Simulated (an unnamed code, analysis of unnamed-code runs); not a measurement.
# A defect in a sheet: Si_P in monolayer P, part 2 of 2

We look for the structure, spin, formation energy and gap states of neutral Si_P in monolayer P. Model: a cell of 48 host atoms with 1 P taken out and 1 Si put in.

unnamed code; plane-wave PAW DFT, LDA; supercells relaxed in a periodic cell with vacuum, the primitive cell and the final single points with the Coulomb interaction cut along the normal.

So far. Step 4 (Band edges against the vacuum level): The band edges were searched for over the zone, on the density of this mesh. The valence top lies 5.01 eV and the conduction bottom 4.46 eV below the vacuum level: a gap of 0.55 eV.

### 5. Relaxing the neutral defect

Level of this step: plane-wave PAW DFT, LDA, fully periodic cell with vacuum; relaxation of a defect in a monolayer at fixed charge, a uniform background where charged (unnamed code).

Atoms start from random displacements, so no symmetry is imposed. The relaxation runs in a plain periodic cell, 16 Å high against 31 Å with the cut-off, with 14 Å between the perfect sheet and its image; that is cheaper, but a defect with a dipole feels the field of its images there. Several total moments are run in turn (0 without spin polarisation, the others held), because an open shell can settle in more than one spin state.

The input, q0_M3.relax_smeared/input.yaml:

```yaml
crystal:
  lattice:
    - [13.09376778, 0.0, 0.0]
    - [0.0, 13.06128292, 0.0]
    - [0.0, 0.0, 16.0]
  atoms:
    - { symbol: P, position: [0.0, 2.587e-05, 0.56602844] }
    - { symbol: P, position: [0.0, 0.0537608, 0.43397156] }
    - { symbol: P, position: [0.125, 0.22042747, 0.56602844] }
    - { symbol: P, position: [0.125, 0.16669253, 0.43397156] }
    - { symbol: P, position: [0.0, 0.3333592, 0.56602844] }
    - { symbol: P, position: [0.0, 0.38709413, 0.43397156] }
    - { symbol: P, position: [0.125, 0.5537608, 0.56602844] }
    - { symbol: P, position: [0.125, 0.50002587, 0.43397156] }
    - { symbol: P, position: [0.0, 0.66669253, 0.56602844] }
    - { symbol: P, position: [0.0, 0.72042747, 0.43397156] }
    - { symbol: P, position: [0.125, 0.88709413, 0.56602844] }
    - { symbol: P, position: [0.125, 0.8333592, 0.43397156] }
    - { symbol: P, position: [0.25, 2.587e-05, 0.56602844] }
    - { symbol: P, position: [0.25, 0.0537608, 0.43397156] }
    - { symbol: P, position: [0.375, 0.22042747, 0.56602844] }
    - { symbol: P, position: [0.375, 0.16669253, 0.43397156] }
    - { symbol: P, position: [0.25, 0.3333592, 0.56602844] }
    - { symbol: P, position: [0.25, 0.38709413, 0.43397156] }
    - { symbol: P, position: [0.375, 0.5537608, 0.56602844] }
    - { symbol: P, position: [0.375, 0.50002587, 0.43397156] }
    - { symbol: P, position: [0.25, 0.66669253, 0.56602844] }
    - { symbol: P, position: [0.25, 0.72042747, 0.43397156] }
    - { symbol: P, position: [0.375, 0.88709413, 0.56602844] }
    - { symbol: P, position: [0.375, 0.8333592, 0.43397156] }
    - { symbol: P, position: [0.5, 2.587e-05, 0.56602844] }
    - { symbol: P, position: [0.5, 0.0537608, 0.43397156] }
    - { symbol: P, position: [0.625, 0.22042747, 0.56602844] }
    - { symbol: P, position: [0.625, 0.16669253, 0.43397156] }
    - { symbol: P, position: [0.5, 0.3333592, 0.56602844] }
    - { symbol: Si, position: [0.5, 0.38709413, 0.43397156] }
    - { symbol: P, position: [0.625, 0.5537608, 0.56602844] }
    - { symbol: P, position: [0.625, 0.50002587, 0.43397156] }
    - { symbol: P, position: [0.5, 0.66669253, 0.56602844] }
    - { symbol: P, position: [0.5, 0.72042747, 0.43397156] }
    - { symbol: P, position: [0.625, 0.88709413, 0.56602844] }
    - { symbol: P, position: [0.625, 0.8333592, 0.43397156] }
    - { symbol: P, position: [0.75, 2.587e-05, 0.56602844] }
    - { symbol: P, position: [0.75, 0.0537608, 0.43397156] }
    - { symbol: P, position: [0.875, 0.22042747, 0.56602844] }
    - { symbol: P, position: [0.875, 0.16669253, 0.43397156] }
    - { symbol: P, position: [0.75, 0.3333592, 0.56602844] }
    - { symbol: P, position: [0.75, 0.38709413, 0.43397156] }
    - { symbol: P, position: [0.875, 0.5537608, 0.56602844] }
    - { symbol: P, position: [0.875, 0.50002587, 0.43397156] }
    - { symbol: P, position: [0.75, 0.66669253, 0.56602844] }
    - { symbol: P, position: [0.75, 0.72042747, 0.43397156] }
    - { symbol: P, position: [0.875, 0.88709413, 0.56602844] }
    - { symbol: P, position: [0.875, 0.8333592, 0.43397156] }
basis:
  ecutwfc: 420
  xc_grid: 2
hamiltonian:
  xc: lda
kpoints:
  mp_grid: { grid: [2, 2, 1] }
magnetization:
  spin_polarized: true
  initial_magnetization: 3
  spin_locking: { lock_magnetization: hard }
scf:
  occupations: { method: fermi_dirac, width: 0.01 }
  max_iter: 60
output:
  forces: true
relax:
  f_tol: 0.02
  max_steps: 80
  random_displacement: { amplitude: 0.03, seed: 6067 }
```

Started as:

```
> dft run input.yaml --threads 4 --pin off --max-ram 10362MiB --backend cpu --events-out ev --progress --plain --runs-dir out
```

Numbers of over 12 decimals in the logs are rounded to 6 here.

Log:

```text
[...]
Crystal: 48 atoms, lattice volume = 2736.342 Å³
Basis set: ecut = 420 eV, 53497 PW (Γ), exchange–correlation on 180×180×216 points (8 copies of the dense FFT grid, shifted against one another)
Bands: 169, of which v1, the nominal top of the filled ones, is band 120 counted from 1 (119 counted from 0)
Symmetry: 1 space group operations
k-points: 4
[...]
Starting moments: Σ|m| = 3 μB on 48 of 48 sites
[...]
SCF iter   1: F=—  HF=-34726.173028 eV  |F-HF|=—  |Δ(HF+E_count)|=         —  Δρ=1.14e-2 (↑1.14e-2 ↓1.14e-2)  dr2=1.19e1  dr2_m=3.04e-2  M=3.000 μB ∫|m|=3.000 μB  β_m=0.30  ethr=3.10e-3  ⟨swp⟩=8.2  Hψ=7748  notcnv=0  defer=110
[...]
spin=Collinear: Resta preconditioning applied to the charge; magnetization (m = ρ↑ − ρ↓) channel mixes plain (no charge-response kernel on spin).
SCF iter   2: F=—  HF=-34723.953961 eV  |F-HF|=—  |Δ(HF+E_count)|=    2.22e0  Δρ=8.12e-3 (↑8.06e-3 ↓8.12e-3)  dr2=5.60e0  dr2_m=2.03e-2  M=3.000 μB ∫|m|=3.000 μB  β_m=0.62  ethr=3.10e-3  ⟨swp⟩=1.0  Hψ=1560  notcnv=0  defer=198
[...]
SCF iter  11: F=-34722.260430 eV  HF=-34722.260430 eV  |F-HF|=1.46e-7  |Δ(HF+E_count)|=   1.61e-7  Δρ=1.03e-6 (↑1.03e-6 ↓8.77e-7)  dr2=3.77e-7  dr2_m=3.57e-9  M=3.000 μB ∫|m|=3.000 μB  ethr=5.36e-10  ⟨swp⟩=1.1  Hψ=3195  notcnv=0
SCF 1 converged in 11 iterations: F = -34722.260430 eV  dr2 = 3.77e-7
[...]
relax step   1: F+E_penalty+E_count = -34722.26042993 eV  Δ(F+E_penalty+E_count) = +0.000e0 eV  max|allowed force component| = 7.615e-1 eV/Å  Δτ_max = 0.0000 Å  (11 SCF iters, dr2 threshold 1.00e-5 eV, accepted)
[...]
relax step   2: F+E_penalty+E_count = -34722.56490409 eV  Δ(F+E_penalty+E_count) = -3.045e-1 eV  max|allowed force component| = 4.237e-1 eV/Å  Δτ_max = 0.1085 Å  (9 SCF iters, dr2 threshold 3.62e-5 eV, accepted)
relax step   3: F+E_penalty+E_count = -34722.67911859 eV  Δ(F+E_penalty+E_count) = -1.142e-1 eV  max|allowed force component| = 1.593e-1 eV/Å  Δτ_max = 0.1901 Å  (10 SCF iters, dr2 threshold 1.12e-5 eV, accepted)
relax step   4: F+E_penalty+E_count = -34722.69125284 eV  Δ(F+E_penalty+E_count) = -1.213e-2 eV  max|allowed force component| = 5.907e-2 eV/Å  Δτ_max = 0.0388 Å  (8 SCF iters, dr2 threshold 3.58e-6 eV, accepted)
relax step   5: F+E_penalty+E_count = -34722.69539396 eV  Δ(F+E_penalty+E_count) = -4.141e-3 eV  max|allowed force component| = 3.593e-2 eV/Å  Δτ_max = 0.0455 Å  (9 SCF iters, dr2 threshold 4.80e-7 eV, accepted)
[...]
relax step   6: F+E_penalty+E_count = -34722.69676988 eV  Δ(F+E_penalty+E_count) = -1.376e-3 eV  max|allowed force component| = 1.335e-2 eV/Å  Δτ_max = 0.0121 Å  (9 SCF iters, accepted)
SCF converged after 9 iterations
Stability checked in part: among states of this total moment the steps that led to this state did not find it unstable. No probe was made; neither looks for a lower state of another moment (fixed_total_moment; see scf.lower_state_search)
Magnetization: 3.0000 μB (121.0000 up, 118.0000 down)
Absolute magnetization: 3.0009 μB (∫|ρ↑−ρ↓|, with the PAW one-centre terms)
[...]
Per-site moments (μB) at R_I (Å): [(0.023314, 0.908521), (0.022431, 0.908046), (0.023071, 0.906904), [... 45 left out ...]
Free energy (F): -34722.696770 eV
[...]
Internal energy: -34722.695990 eV  (E = F + TS)
E sigma→0 (E₀):  -34722.696380 eV
Entropy (-TS):   -0.000779 eV (-0.016 meV/atom)
Fermi energy:    -0.740563 (↑ -0.153668, ↓ -1.327457) eV
[...]
--- Forces (eV/Å), atoms counted from 1 ---
  atom   1  P      0.00091989    -0.00245324    -0.00228372
  atom   2  P     -0.00003759     0.00120544    -0.00027278
  [... 12 atoms left out ...]
  atom  15  P      0.00286980    -0.00092565     0.00457846
  atom  16  P      0.00780561     0.00539544     0.00130956
  [... 1 atom left out ...]
  atom  18  P      0.00505016     0.00655503     0.00037668
  [... 1 atom left out ...]
  atom  20  P     -0.00062657    -0.00985636    -0.00797103
  [... 6 atoms left out ...]
  atom  27  P     -0.00029757    -0.00175626     0.00382740
  atom  28  P     -0.00401354     0.00441401    -0.00049639
  atom  29  P      0.00028534    -0.00346631    -0.00352779
  atom  30  Si    -0.00113971     0.00943141     0.00746102
  [... 1 atom left out ...]
  atom  32  P     -0.00058655    -0.01160441    -0.01334535
  [... 9 atoms left out ...]
  atom  42  P     -0.00254100     0.00322754     0.00348536
  [... 6 atoms left out ...]
  max |Σ_I F_I| component: 2.18e-5 eV/Å
--- Relaxed structure (6 steps of the walk, 6 accepted, 0 SCFs on fresh bases) ---
  F+E_penalty+E_count = -34722.69676988 eV   max|allowed force component| = 1.335e-2 eV/Å
  atoms:
    - { symbol: P, position: [0.000183, 0.000711, 0.565300] }
    - { symbol: P, position: [0.000131, 0.055730, 0.432796] }
    [... 12 atoms left out ...]
    - { symbol: P, position: [0.372424, 0.217749, 0.575219] }
    - { symbol: P, position: [0.375828, 0.177418, 0.439335] }
    [... 1 atom left out ...]
    - { symbol: P, position: [0.246908, 0.382053, 0.436449] }
    [... 1 atom left out ...]
    - { symbol: P, position: [0.372894, 0.490735, 0.428735] }
    [... 6 atoms left out ...]
    - { symbol: P, position: [0.627892, 0.217831, 0.575306] }
    - { symbol: P, position: [0.624486, 0.177545, 0.439421] }
    - { symbol: P, position: [0.500123, 0.328265, 0.581449] }
    - { symbol: Si, position: [0.500237, 0.374466, 0.444334] }
    [... 1 atom left out ...]
    - { symbol: P, position: [0.627487, 0.490883, 0.428928] }
    [... 9 atoms left out ...]
    - { symbol: P, position: [0.753457, 0.382198, 0.436525] }
    [... 6 atoms left out ...]
```

It took 8.9 min on 4 threads of Arm Neoverse V1, shared host; peak memory 8 GiB; 35 min of CPU time.

In the next tables energies count from the displaced start, and moves from the positions in the input.

Relaxation path:

| step | energy less that of the first step (eV) | largest force component (eV/Å) |
| --- | --- | --- |
| 1 | 0.0000 | 0.7615 |
| 2 | -0.3045 | 0.4237 |
| 3 | -0.4187 | 0.1593 |
| 4 | -0.4308 | 0.0591 |
| 5 | -0.4350 | 0.0359 |
| 6 | -0.4363 | 0.0133 |

The atoms that moved most (Å, from the sites as typed, ahead of the random displacement, the mean shift of all atoms taken out):

| atom | dx | dy | dz | length |
| --- | --- | --- | --- | --- |
| P29 | -0.001 | -0.066 | 0.242 | 0.251 |
| Si30 | 0.001 | -0.164 | 0.161 | 0.230 |
| P28 | -0.009 | 0.142 | 0.083 | 0.165 |
| P16 | 0.008 | 0.141 | 0.081 | 0.163 |
| P20 | -0.030 | -0.121 | -0.088 | 0.153 |
| P27 | 0.035 | -0.033 | 0.144 | 0.152 |
| P15 | -0.036 | -0.034 | 0.143 | 0.151 |
| P32 | 0.030 | -0.119 | -0.085 | 0.149 |

The atoms nearest to the centre after the run:

| atom | distance (Å) |
| --- | --- |
| Si30 | 0.234 |
| P20 | 2.147 |
| P32 | 2.152 |
| P29 | 2.482 |
| P16 | 3.186 |
| P28 | 3.187 |
| P18 | 3.315 |
| P42 | 3.320 |
| P19 | 3.365 |
| P31 | 3.369 |

All neutral relaxations:

| moment (μB) | filling | outcome | structures computed | largest displacement from the input (Å) | added thickness (Å) | time |
| --- | --- | --- | --- | --- | --- | --- |
| 1 | fixed | timeout | 8 | - | - | 11 min |
| 3 | smeared | converged | 6 | 0.25 | 0.33 | 8.9 min |

With the common shift of the atoms taken out, the largest displacement is 0.25 Å, and the sheet with its defect is 0.33 Å thicker than the perfect one.

### 6. Energies and states on the vacuum scale

Single points with the cut-off give energies without the images along the normal, and levels against the vacuum; the images in the plane remain.

The cell differs from the one that the last finished run ended in (c 16.000 → 31.000 Å).

The input, q0_M3.point.lda/input.yaml:

```yaml
crystal:
  lattice:
    - [13.09376778, 0.0, 0.0]
    - [0.0, 13.06128292, 0.0]
    - [0.0, 0.0, 31.0]
  atoms:
    - { symbol: P, position: [0.00018326, 0.00071104, 0.53370347] }
    - { symbol: P, position: [0.00013116, 0.05573015, 0.4653142] }
[... 13 atom lines left out ...]
    - { symbol: P, position: [0.37582774, 0.17741799, 0.46868886] }
[... 3 atom lines left out ...]
    - { symbol: P, position: [0.37289426, 0.49073475, 0.46321787] }
[... 7 atom lines left out ...]
    - { symbol: P, position: [0.62448552, 0.17754516, 0.46873316] }
    - { symbol: P, position: [0.50012322, 0.3282647, 0.54203823] }
    - { symbol: Si, position: [0.50023717, 0.37446622, 0.47126901] }
[... 1 atom line left out ...]
    - { symbol: P, position: [0.62748744, 0.49088344, 0.46331752] }
[... 15 atom lines left out ...]
    - { symbol: P, position: [0.87500078, 0.83356218, 0.46469739] }
  periodic: [true, true, false]
basis:
  ecutwfc: 420
  xc_grid: 2
hamiltonian:
  xc: lda
kpoints:
  mp_grid: { grid: [2, 2, 1] }
magnetization:
  spin_polarized: true
  initial_magnetization: 3
  spin_locking: { lock_magnetization: hard }
scf:
  occupations: { method: fermi_dirac, width: 0.01 }
  max_iter: 60
output:
  forces: true
  eigenvalues: true
  eigenstates: { localisation: true }
  populations: true
checkpoint:
  write: "../q0_M3.point.lda.run"
  compress: false
  write_wavefunctions: false
  write_every: 100000
```

Log:

```text
[...]
Crystal: 48 atoms, lattice volume = 5301.664 Å³
Basis set: ecut = 420 eV, 103575 PW (Γ), exchange–correlation on 180×180×432 points (8 copies of the dense FFT grid, shifted against one another)
Bands: 169, of which v1, the nominal top of the filled ones, is band 120 counted from 1 (119 counted from 0)
Symmetry: 1 space group operations
[...]
k-points: 4
[...]
Starting moments: Σ|m| = 3 μB on 48 of 48 sites
[...]
SCF iter   1: F=—  HF=-34726.460136 eV  |F-HF|=—  |Δ(HF+E_count)|=         —  Δρ=8.12e-3 (↑8.08e-3 ↓8.12e-3)  dr2=1.13e1  dr2_m=3.05e-2  M=3.000 μB ∫|m|=3.000 μB  β_m=0.30  ethr=3.10e-3  ⟨swp⟩=11.1  Hψ=9718  notcnv=0  defer=92
[...]
SCF iter  17: F=-34722.696711 eV  HF=-34722.696711 eV  |F-HF|=2.62e-10  |Δ(HF+E_count)|=   2.88e-9  Δρ=7.51e-8 (↑7.42e-8 ↓7.51e-8)  dr2=9.18e-10  dr2_m=1.54e-10  M=3.000 μB ∫|m|=3.001 μB  ethr=1.83e-12  ⟨swp⟩=2.8  Hψ=2402  notcnv=0
SCF 1 converged in 17 iterations: F = -34722.696711 eV  dr2 = 9.18e-10
[...]
SCF converged after 17 iterations
[...]
Magnetization: 3.0000 μB (121.0000 up, 118.0000 down)
Absolute magnetization: 3.0010 μB (∫|ρ↑−ρ↓|, with the PAW one-centre terms)
[...]
Per-site moments (μB) at R_I (Å): [(0.023314, 0.908521), (0.022429, 0.908046), (0.023072, 0.906904), [... 45 left out ...]
Free energy (F): -34722.696711 eV
[...]
Internal energy: -34722.695931 eV  (E = F + TS)
E sigma→0 (E₀):  -34722.696321 eV
Entropy (-TS):   -0.000780 eV (-0.016 meV/atom)
Fermi energy:    -4.761404 (↑ -4.174504, ↓ -5.348305) eV
[...]
--- Forces (eV/Å), atoms counted from 1 ---
  atom   1  P      0.00092033    -0.00242532    -0.00226956
  atom   2  P     -0.00003619     0.00122041    -0.00027340
  [... 13 atoms left out ...]
  atom  16  P      0.00778072     0.00538336     0.00128565
  [... 1 atom left out ...]
  atom  18  P      0.00505360     0.00654876     0.00035034
  atom  19  P     -0.00351815     0.00477798     0.00986561
  atom  20  P     -0.00061723    -0.00989341    -0.00799018
  [... 7 atoms left out ...]
  atom  28  P     -0.00399017     0.00440411    -0.00051769
  atom  29  P      0.00028376    -0.00344021    -0.00359585
  atom  30  Si    -0.00113973     0.00938086     0.00752582
  atom  31  P      0.00452402     0.00452920     0.01121633
  atom  32  P     -0.00059751    -0.01164057    -0.01336610
  [... 9 atoms left out ...]
  atom  42  P     -0.00254290     0.00321948     0.00345893
  [... 6 atoms left out ...]
  max |Σ_I F_I| component: 3.85e-5 eV/Å
--- Band table (eV; the first three rows and the last of 8) ---
[...]
[... further k-points left out ...]
  ° read free of the cell's end (the report's vacuum.weakly_bound_levels)
--- Löwdin populations: 48 sites ---
  site symbol       q [e]    m [muB]
     0      P      4.9037     0.0491
     1      P      4.9062     0.0473
  [... 13 atoms left out ...]
    15      P      4.8781     0.1019
  [... 1 atom left out ...]
    17      P      4.9030     0.0503
    18      P      4.8991     0.0639
    19      P      4.9725     0.0637
  [... 7 atoms left out ...]
    27      P      4.8778     0.1023
    28      P      4.9607     0.0793
    29     Si      3.8816     0.3975
    30      P      4.8990     0.0638
    31      P      4.9723     0.0639
  [... 9 atoms left out ...]
    41      P      4.9031     0.0503
  [... 6 atoms left out ...]
  spilling = 0.018281 (of n_electrons = 239.000000)
```

It took 7.7 min on 4 threads; peak memory 8.5 GiB.

With the cut-off the largest force on the relaxed structure is 0.018 eV/Å, so the structure stays at rest.

States next to the filling edge at the first k-point, on the run's own zero (eigenstates.tsv). The participation number counts the atoms that a state is spread over, of 48; bands count from 0.

| spin | band | energy (eV) | occupation | participation | largest share on | share |
| --- | --- | --- | --- | --- | --- | --- |
| down | 111 | -6.473 | 1.00 | 23.6 | P1 | 0.10 |
| down | 112 | -6.471 | 1.00 | 26.6 | P8 | 0.07 |
| down | 113 | -6.375 | 1.00 | 18.6 | P19 | 0.10 |
| down | 114 | -6.008 | 1.00 | 20.4 | Si30 | 0.14 |
| down | 115 | -5.497 | 1.00 | 34.5 | P18 | 0.04 |
| down | 116 | -5.399 | 0.99 | 31.2 | P29 | 0.08 |
| down | 117 | -5.252 | 0.00 | 33.2 | P12 | 0.05 |
| down | 118 | -5.098 | 0.00 | 38.7 | P1 | 0.04 |
| down | 119 | -4.660 | 0.00 | 19.4 | Si30 | 0.16 |
| down | 120 | -4.506 | 0.00 | 45.6 | Si30 | 0.04 |
| down | 121 | -3.861 | 0.00 | 36.5 | P12 | 0.04 |
| up | 115 | -5.561 | 1.00 | 34.5 | P18 | 0.04 |
| up | 116 | -5.488 | 1.00 | 31.9 | P29 | 0.08 |
| up | 117 | -5.308 | 1.00 | 32.8 | P17 | 0.05 |
| up | 118 | -5.167 | 1.00 | 38.6 | P1 | 0.04 |
| up | 119 | -4.840 | 1.00 | 22.3 | Si30 | 0.14 |
| up | 120 | -4.575 | 1.00 | 46.7 | P39 | 0.03 |
| up | 121 | -3.902 | 0.00 | 36.7 | P48 | 0.04 |
| up | 122 | -3.893 | 0.00 | 36.5 | P17 | 0.04 |
| up | 123 | -3.873 | 0.00 | 38.8 | P33 | 0.04 |
| up | 124 | -3.845 | 0.00 | 39.4 | P10 | 0.04 |
| up | 125 | -3.841 | 0.00 | 36.2 | P26 | 0.06 |

Under LDA at the first k-point of a 2×2×1 Γ-centred mesh, the highest filled state is spin up, spread over 47 of 48 atoms, and the lowest empty one, 0.68 eV below it, is spin down, spread over 33 of 48 atoms.

Löwdin populations of the atoms near the centre, and their excess over far atoms of the same element, which can also hold differences between inequivalent host sites (the log counts sites from 0):

| atom | distance from the centre (Å) | electrons | excess |
| --- | --- | --- | --- |
| Si30 | 0.23 | 3.882 | - |
| P20 | 2.15 | 4.973 | 0.066 |
| P32 | 2.15 | 4.972 | 0.065 |
| P29 | 2.48 | 4.961 | 0.054 |
| P16 | 3.19 | 4.878 | -0.029 |
| P28 | 3.19 | 4.878 | -0.029 |
| P18 | 3.31 | 4.903 | -0.004 |
| P42 | 3.32 | 4.903 | -0.004 |

The largest moments in the atoms' spheres: Si30 0.14, P28 0.05, P16 0.05, P29 0.04, P32 0.03, P20 0.03 μB.

Formation energy from total energies, with P (black phosphorus) and Si (diamond) as references:

| total moment (μB) | formation energy (eV) |
| --- | --- |
| 3 | 1.61 |

### 7. Results

| Item | Value |
| --- | --- |
| valence top of the perfect sheet below vacuum | 5.01 eV |
| gap of the perfect sheet (LDA) | 0.55 eV |
| largest displacement, common shift taken out | 0.25 Å |
| atoms nearest to the centre | Si 0.23, P 2.15, P 2.15, P 2.48, P 3.19, P 3.19 Å |
| formation energy, elements as references (LDA) | 1.61 eV |
| moment of the lowest state among those obtained | 3 μB |

In words: Under LDA the neutral defect costs 1.61 eV against the perfect sheet and the elements' reference phases, with the moment held at 3 μB, the only one obtained. The relaxation at 1 μB, for which no final energy on this scale was obtained, lay 0.87 eV lower in the relaxation cell, so this is not the lowest state and its energy is an upper bound. Not obtained: relaxation, charge 0 at 1 μB (time limit) and single point, charge 0, PBE0 at 3 μB (time limit). Keep in mind: the images lie 13.1 Å apart in the plane; semilocal functionals make the gap too small and spread bound carriers; Kohn–Sham levels are not transition levels, and excitons, strong in sheets, are left out; a free-standing sheet, no substrate.

[Logs are printed without paths, hosts, clocks, repeated set-up lines and the standing remarks that a program may print on its own settings, such as how far it seeks lower states.]

[Hosts, paths, dates, database ids (printed as entryN), source tags and the programs' standing remarks are cut or masked in the printed files.]

[Maps of the electrostatic potential energy from the unnamed code leave out the sawtooth potential of an applied field or a dipole correction, so their vacuum need not be flat.]
